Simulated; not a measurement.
**NMR shift of metallic HfB from a Zeeman field**

Aim: the contact shift that conduction electrons give to the nuclei of HfB, and how far it is converged.

Method: DFT, PBE, plane-wave PAW, default files (PAW set soft_2), collinear spin, scalar-relativistic.

## Step 1: The starting structure

The structure is cubic, space group Fm-3m (No. 225). The conventional cell has a = 4.620 Å, b = 4.620 Å, c = 4.620 Å, α = 90.00°, β = 90.00°, γ = 90.00°. Nearest to Hf lie 6 B at 2.31 Å. Nearest to B lie 6 Hf at 2.31 Å. Farther neighbours are not listed.

Structure file:

```cif
data_structure
_symmetry_space_group_name_H-M 'P 1'
_symmetry_Int_Tables_number 1
_cell_length_a 3.2668
_cell_length_b 3.2668
_cell_length_c 3.2668
_cell_angle_alpha 60.000
_cell_angle_beta 60.000
_cell_angle_gamma 60.000
_cell_volume 24.65
loop_
_atom_site_label
_atom_site_type_symbol
_atom_site_fract_x
_atom_site_fract_y
_atom_site_fract_z
_atom_site_occupancy
Hf1 Hf 0.50000 0.50000 0.50000 1
B2 B 0.00000 0.00000 0.00000 1
```

The cell is an entry of the Crystallography Open Database; it need not be the form that is stable at ambient conditions.

## Step 2: The crystal in a Zeeman field

A field acting on the spins alone polarises the electrons at the Fermi level, and through exchange the cores. The spin density that this leaves at a nucleus gives the contact field (2μ₀/3) μB ρ_s, and its ratio to B is the isotropic contact shift K; the spin-dipolar anisotropy is not included. The field, 300 T, is far above laboratory fields so that the moment stands clear of numerical noise; it splits the spins by 35 meV, against a smearing of 100 meV. The net moment comes from states near the Fermi level, so the mesh must be dense.

The input, input.yaml:

```yaml
crystal:
  lattice:
    - [0.0, 2.31, 2.31]
    - [2.31, 0.0, 2.31]
    - [2.31, 2.31, 0.0]
  atoms:
    - { symbol: Hf, position: [0.5, 0.5, 0.5] }
    - { symbol: B, position: [0.0, 0.0, 0.0] }
kpoints:
  mp_grid: { grid: [20, 20, 20] }
scf:
  lower_state_search: "off"
  occupations: { method: fermi_dirac, width: 0.1 }
  convergence: { dr2_threshold: 1.0e-10 }
hamiltonian:
  xc: pbe
output:
  efg:
    contact_densities: true
    quadrupole_moments_barn: { Hf: 3.365, B: 0.04059 }
  forces: false
  dos: { de: 0.02 }
  write_density: true
  write_potential: true
  elf: true
  volumetric_format: npy
magnetization:
  spin_polarized: true
  magnetic_field: 300
```

Launch:

```sh
$ dft run input.yaml --threads 4 --pin off --max-ram 8192MiB --backend cpu --events-out ev --progress --plain --runs-dir out
```

Numbers of over 12 decimals in the logs are rounded to 6 here.

Log:

```text
[a pick of lines, long numbers rounded; other set-up, energy and force rows are left out]
Functional definition: PBE
Basis set: ecut = 420 eV, 531 PW (Γ)
Symmetry: 48 space group operations
k-points: 256 of 8000
SCF iter   1: F=—  HF=-15878.522438 eV  |F-HF|=—  |Δ(HF+E_count)|=         —  Δρ=3.99e-2 (↑3.99e-2 ↓3.96e-2)  dr2=2.14e0  dr2_m=3.85e-5  M=0.017 μB ∫|m|=0.017 μB  β_m=1.00  ethr=3.10e-3  ⟨swp⟩=4.8  Hψ=42590  notcnv=0
preconditioner: auto → Kerker (q_TF=auto, 2.803 Å⁻¹)  [metal: Δε(μ)=0.002 eV  Ē_g=18.162 eV  σ=0.100 eV  W_gap=0.01  n_scr=14 (ndim 8)  ℏωp=38.9 eV  f_vac=0.000  D(μ)=1.00/eV (n_scr^D=8)]
SCF iter   2: F=—  HF=-15877.350505 eV  |F-HF|=—  |Δ(HF+E_count)|=    1.17e0  Δρ=4.50e-2 (↑4.50e-2 ↓3.03e-2)  dr2=1.03e0  dr2_m=1.63e-1  M=1.154 μB ∫|m|=1.154 μB  ethr=3.10e-3  ⟨swp⟩=2.1  Hψ=16713  notcnv=0  defer=413
SCF iter   3: F=—  HF=-15878.000773 eV  |F-HF|=—  |Δ(HF+E_count)|=         —  Δρ=3.52e-2 (↑2.89e-2 ↓3.52e-2)  dr2=9.65e-1  dr2_m=7.25e-2  M=0.348 μB ∫|m|=0.349 μB  β_m=0.30  ethr=3.10e-3  ⟨swp⟩=1.8  Hψ=15411  notcnv=0  defer=291
SCF iter   4: F=—  HF=-15877.890417 eV  |F-HF|=—  |Δ(HF+E_count)|=   1.10e-1  Δρ=2.59e-2 (↑2.04e-2 ↓2.59e-2)  dr2=4.59e-1  dr2_m=4.46e-2  M=0.276 μB ∫|m|=0.277 μB  β_m=0.30  ethr=3.10e-3  ⟨swp⟩=2.0  Hψ=11986  notcnv=0  defer=291
SCF iter   5: F=—  HF=-15877.770371 eV  |F-HF|=—  |Δ(HF+E_count)|=   1.20e-1  Δρ=1.19e-2 (↑1.19e-2 ↓1.19e-2)  dr2=7.36e-3  dr2_m=2.93e-2  M=0.217 μB ∫|m|=0.219 μB  β_m=0.30  ethr=1.58e-3  ⟨swp⟩=2.2  Hψ=15640  notcnv=0  defer=343
SCF iter   6: F=—  HF=-15877.792168 eV  |F-HF|=—  |Δ(HF+E_count)|=   2.18e-2  Δρ=9.76e-3 (↑9.76e-3 ↓8.92e-3)  dr2=2.71e-3  dr2_m=1.85e-2  M=0.176 μB ∫|m|=0.178 μB  β_m=0.30  ethr=2.54e-5  ⟨swp⟩=2.1  Hψ=19318  notcnv=0  defer=331
SCF iter   7: F=—  HF=-15877.807169 eV  |F-HF|=—  |Δ(HF+E_count)|=   1.50e-2  Δρ=7.29e-3 (↑7.17e-3 ↓7.29e-3)  dr2=5.32e-4  dr2_m=1.15e-2  M=0.144 μB ∫|m|=0.146 μB  β_m=0.30  ethr=9.34e-6  ⟨swp⟩=2.0  Hψ=17701  notcnv=0  defer=330
SCF iter   8: F=—  HF=-15877.814034 eV  |F-HF|=—  |Δ(HF+E_count)|=   6.87e-3  Δρ=5.84e-3 (↑5.50e-3 ↓5.84e-3)  dr2=1.32e-4  dr2_m=7.24e-3  M=0.120 μB ∫|m|=0.122 μB  β_m=0.30  ethr=1.84e-6  ⟨swp⟩=2.1  Hψ=14866  notcnv=0  defer=330
SCF iter   9: F=—  HF=-15877.818573 eV  |F-HF|=—  |Δ(HF+E_count)|=   4.54e-3  Δρ=4.55e-3 (↑4.48e-3 ↓4.55e-3)  dr2=3.06e-5  dr2_m=4.58e-3  M=0.100 μB ∫|m|=0.102 μB  β_m=0.30  ethr=4.55e-7  ⟨swp⟩=2.0  Hψ=17340  notcnv=0  defer=330
SCF iter  10: F=—  HF=-15877.821486 eV  |F-HF|=—  |Δ(HF+E_count)|=   2.91e-3  Δρ=3.60e-3 (↑3.60e-3 ↓3.60e-3)  dr2=4.89e-6  dr2_m=2.92e-3  M=0.085 μB ∫|m|=0.086 μB  β_m=0.30  ethr=1.06e-7  ⟨swp⟩=2.3  Hψ=17810  notcnv=0  defer=329
SCF iter  11: F=—  HF=-15877.823342 eV  |F-HF|=—  |Δ(HF+E_count)|=   1.86e-3  Δρ=2.88e-3 (↑2.88e-3 ↓2.88e-3)  dr2=3.45e-6  dr2_m=1.87e-3  M=0.072 μB ∫|m|=0.074 μB  β_m=0.56  ethr=1.68e-8  ⟨swp⟩=3.0  Hψ=18822  notcnv=0  defer=329
SCF iter  12: F=—  HF=-15877.826614 eV  |F-HF|=—  |Δ(HF+E_count)|=   3.27e-3  Δρ=5.56e-4 (↑5.22e-4 ↓5.56e-4)  dr2=4.75e-6  dr2_m=6.41e-5  M=0.032 μB ∫|m|=0.032 μB  β_m=0.60  ethr=1.19e-8  ⟨swp⟩=3.1  Hψ=21842  notcnv=0  defer=329
SCF iter  13: F=—  HF=-15877.826681 eV  |F-HF|=—  |Δ(HF+E_count)|=         —  Δρ=3.83e-4 (↑3.83e-4 ↓3.82e-4)  dr2=2.31e-8  dr2_m=3.30e-5  M=0.017 μB ∫|m|=0.017 μB  β_m=0.60  ethr=1.19e-8  ⟨swp⟩=6.4  Hψ=43376  notcnv=0  defer=147
SCF iter  14: F=—  HF=-15877.826718 eV  |F-HF|=—  |Δ(HF+E_count)|=   3.67e-5  Δρ=2.25e-4 (↑2.25e-4 ↓2.22e-4)  dr2=3.31e-7  dr2_m=1.12e-5  M=0.019 μB ∫|m|=0.019 μB  β_m=0.80  ethr=7.98e-11  ⟨swp⟩=3.7  Hψ=29856  notcnv=0  defer=147
SCF iter  15: F=—  HF=-15877.826739 eV  |F-HF|=—  |Δ(HF+E_count)|=   2.15e-5  Δρ=7.33e-5 (↑6.15e-5 ↓7.33e-5)  dr2=1.17e-6  dr2_m=6.66e-7  M=0.022 μB ∫|m|=0.022 μB  β_m=0.64  ethr=7.98e-11  ⟨swp⟩=3.8  Hψ=26809  notcnv=0  defer=152
SCF iter  16: F=—  HF=-15877.826737 eV  |F-HF|=—  |Δ(HF+E_count)|=   2.02e-6  Δρ=2.09e-5 (↑1.92e-5 ↓2.09e-5)  dr2=3.74e-9  dr2_m=8.88e-8  M=0.023 μB ∫|m|=0.023 μB  β_m=0.82  ethr=7.98e-11  ⟨swp⟩=3.9  Hψ=26571  notcnv=0  defer=149
SCF iter  17: F=—  HF=-15877.826738 eV  |F-HF|=—  |Δ(HF+E_count)|=   1.86e-7  Δρ=3.31e-6 (↑3.31e-6 ↓3.13e-6)  dr2=1.74e-10  dr2_m=2.30e-9  M=0.023 μB ∫|m|=0.023 μB  β_m=0.91  ethr=1.29e-11  ⟨swp⟩=3.1  Hψ=19958  notcnv=0  defer=149
SCF iter  18: F=—  HF=-15877.826738 eV  |F-HF|=—  |Δ(HF+E_count)|=   6.75e-9  Δρ=6.87e-7 (↑6.84e-7 ↓6.87e-7)  dr2=1.69e-11  dr2_m=9.57e-11  M=0.023 μB ∫|m|=0.023 μB  β_m=0.96  ethr=1.00e-12  ⟨swp⟩=6.5  Hψ=34955  notcnv=0
SCF iter  19: F=-15877.826738 eV  HF=-15877.826738 eV  |F-HF|=1.09e-11  |Δ(HF+E_count)|=  1.86e-10  Δρ=6.51e-8 (↑5.57e-8 ↓6.51e-8)  dr2=1.88e-12  dr2_m=3.69e-13  M=0.023 μB ∫|m|=0.023 μB  β_m=0.96  ethr=1.00e-12  ⟨swp⟩=3.4  Hψ=25542  notcnv=0
SCF iter  20: F=-15877.826738 eV  HF=-15877.826738 eV  |F-HF|=1.82e-12  |Δ(HF+E_count)|=  1.46e-11  Δρ=2.51e-8 (↑1.98e-8 ↓2.51e-8)  dr2=1.17e-13  dr2_m=3.32e-14  M=0.023 μB ∫|m|=0.023 μB  ethr=1.00e-12  ⟨swp⟩=1.9  Hψ=23925  notcnv=0
SCF converged after 20 iterations
Magnetization: 0.0230 μB (14.5115 up, 14.4885 down)
Absolute magnetization: 0.0230 μB (∫|ρ↑−ρ↓|, with the PAW one-centre terms)
Per-site moments (μB) at R_I (Å): [(0.00452369, 0.952875), (0.00927047, 0.952875)]
Free energy (F): -15877.826738 eV
Fermi energy:    19.686591 eV
--- PAW observables at the nuclei: V_zz in 10²¹ V/m², potentials from the cell's mean, atoms counted from 1 ---
  atom   1  Hf V_zz =    +0.000000   η = 0.0000   by run symmetry: forbidden   C_q = +0.0000 MHz
            electrostatic potential = -14185.408327 V   contact ρ = 7528614.381484 e/Å³   contact ρ_s (e/Å³): all electrons -0.002469, valence -0.001657
  atom   2  B  V_zz =    -0.000000   η = 0.0000   by run symmetry: forbidden   C_q = -0.0000 MHz
            electrostatic potential = -338.127270 V   contact ρ = 488.838207 e/Å³   contact ρ_s (e/Å³): all electrons +0.003621, valence +0.008030
--- Band table (eV; the first three rows and the last of 512) ---
  k-point 0 ↑: bands = ["-40.2401", "-8.7422", "-8.7422", "-8.7422", "9.7738", "9.7738", "9.7738", "9.7741", "9.8654", "9.8654", "9.8654", "10.0671", "21.8073", "21.8073", "21.8073", "23.6669", "23.6669", "23.6669", "23.8220", "23.8220"]
  k-point 1 ↑: bands = ["-40.2390", "-8.7612", "-8.7441", "-8.7441", "9.7722", "9.7752", "9.7754", "9.7754", "9.8638", "9.8638", "9.8655", "10.1410", "21.5381", "21.7796", "21.7796", "22.9113", "22.9113", "23.8192", "24.7501", "24.7501"]
  k-point 2 ↑: bands = ["-40.2358", "-8.8161", "-8.7497", "-8.7497", "9.7691", "9.7786", "9.7798", "9.7798", "9.8593", "9.8593", "9.8656", "10.3574", "20.9259", "21.4675", "21.4675", "22.5580", "22.5580", "24.1033", "25.8444", "25.8444"]
  k-point 255 ↓: bands = ["-40.1416", "-9.1652", "-9.1652", "-8.9663", "9.8379", "9.8436", "9.8436", "9.8518", "9.8681", "9.8681", "9.8745", "14.0388", "18.3526", "18.3526", "18.4064", "25.2002", "25.2002", "27.5571", "27.6859", "30.8473"]
```

The job ended after 22 s (4 threads of Intel Xeon at 2.50GHz (Skylake/Cascade Lake), shared host; peak memory 0.55 GiB).

The moment is 0.0230 μB a cell, a spin susceptibility of 21.4 × 10⁻⁶ emu per mole of atoms. With 7.769 T for 1 e/Å³:

| site | nucleus | contact shift (ppm) | from valence states | rest (mostly cores) |
| --- | --- | --- | --- | --- |
| Hf | 177Hf | -64 | -43 | -21 |
| B | 11B | 94 | 208 | -114 |

The split depends on the files: semicore shells that they treat as valence count in the first part.

## Step 3: Is the response linear?

The shift is a ratio that holds only while the moment grows in step with the field, so the field is doubled.

Edit input.yaml of step 2 so:

```diff
@@ -21,9 +21,4 @@
   forces: false
-  dos: { de: 0.02 }
-  write_density: true
-  write_potential: true
-  elf: true
-  volumetric_format: npy
 magnetization:
   spin_polarized: true
-  magnetic_field: 300
+  magnetic_field: 600
```

Log:

```text
[a pick of lines, long numbers rounded; other set-up, energy and force rows are left out]
[...]
Basis set: ecut = 420 eV, 531 PW (Γ)
[... 1 set-up line left out ...]
k-points: 256 of 8000
[...]
SCF converged after 19 iterations
Magnetization: 0.0461 μB (14.5230 up, 14.4770 down)
Absolute magnetization: 0.0461 μB (∫|ρ↑−ρ↓|, with the PAW one-centre terms)
Per-site moments (μB) at R_I (Å): [(0.00905247, 0.952875), (0.018546, 0.952875)]
Free energy (F): -15877.827338 eV
Fermi energy:    19.687425 eV
[...]
atom   1  Hf V_zz =    +0.000000   η = 0.0000   by run symmetry: forbidden   C_q = +0.0000 MHz
[...]
atom   2  B  V_zz =    -0.000000   η = 0.0000   by run symmetry: forbidden   C_q = -0.0000 MHz
[...]
```

It took 19 s on 4 threads; peak memory 0.53 GiB; 59 s of CPU time.

The moment goes from 0.0230 to 0.0461 μB, a factor of 2.00, and the shift of Hf from -64 to -69 ppm. The response is not linear at these fields: Hf moves by -5 ppm, so the values depend on the field used.

## Step 4: How settled the numbers are

Each row names what differs in the settings from the first run, the PAW files staying the same unless named (PBE, default files (PAW set soft_2), mesh 20×20×20, fermi dirac smearing of 0.1 eV, cutoff 420 eV, 300 T). Shifts in ppm; times on 4 threads of Intel Xeon at 2.50GHz (Skylake/Cascade Lake), shared host.

| run | time | χ_s (10⁻⁶ emu/mol) | Hf | B |
| --- | --- | --- | --- | --- |
| first run | 22 s | 21.4 | -64 | 94 |
| JTH files, cutoff 1230 eV | 40 s | 21.8 | -51 | 96 |
| volume × 0.960 | 24 s | 20.2 | -77 | 97 |
| mesh 10×10×10 | 9 s | 28.6 | 636 | 123 |
| mesh 25×25×25 | 37 s | 21.6 | -125 | 95 |
| cold 0.1 eV | 21 s | 17.5 | 314 | 79 |

## Step 5: Outcome

* 177Hf contact shift: -64 ppm
* 11B contact shift: 94 ppm
* spin susceptibility: 21.4 × 10⁻⁶ emu per mole of atoms

In words: The spin part of the Knight shift is -64 ppm on Hf and 94 ppm on B in the first run. For its size, with shifts under 60 ppm counted as 60, Hf moves most with the settings. Another form of smearing at the same width (cold) changes the shift of Hf by +378 ppm; it is narrower in effect than Fermi-Dirac smearing, so mesh noise enters. The finer mesh 25×25×25 changes the shift of Hf by -61 ppm; at least one site moves by over 5 %, so the first run is not converged in the mesh. Other files change the shift of Hf by +13 ppm (JTH files, with their own cutoff). Over the rows of this table on the first cell the shift spans -125 to 636 ppm on Hf and 79 to 123 ppm on B. On Hf the runs differ even in sign. 1 further run of this session (failed, refused or on trial settings) is not shown. The orbital shift is left out; on d- and f-block metals such as Hf it can be large. Spin-orbit coupling is missing.

[Logs are printed without paths, hosts, clocks, repeated set-up lines and the standing remarks that a program may print on its own settings, such as how far it seeks lower states.]

[Hosts, paths, dates, database ids (printed as entryN), source tags and the programs' standing remarks are cut or masked in the printed files.]
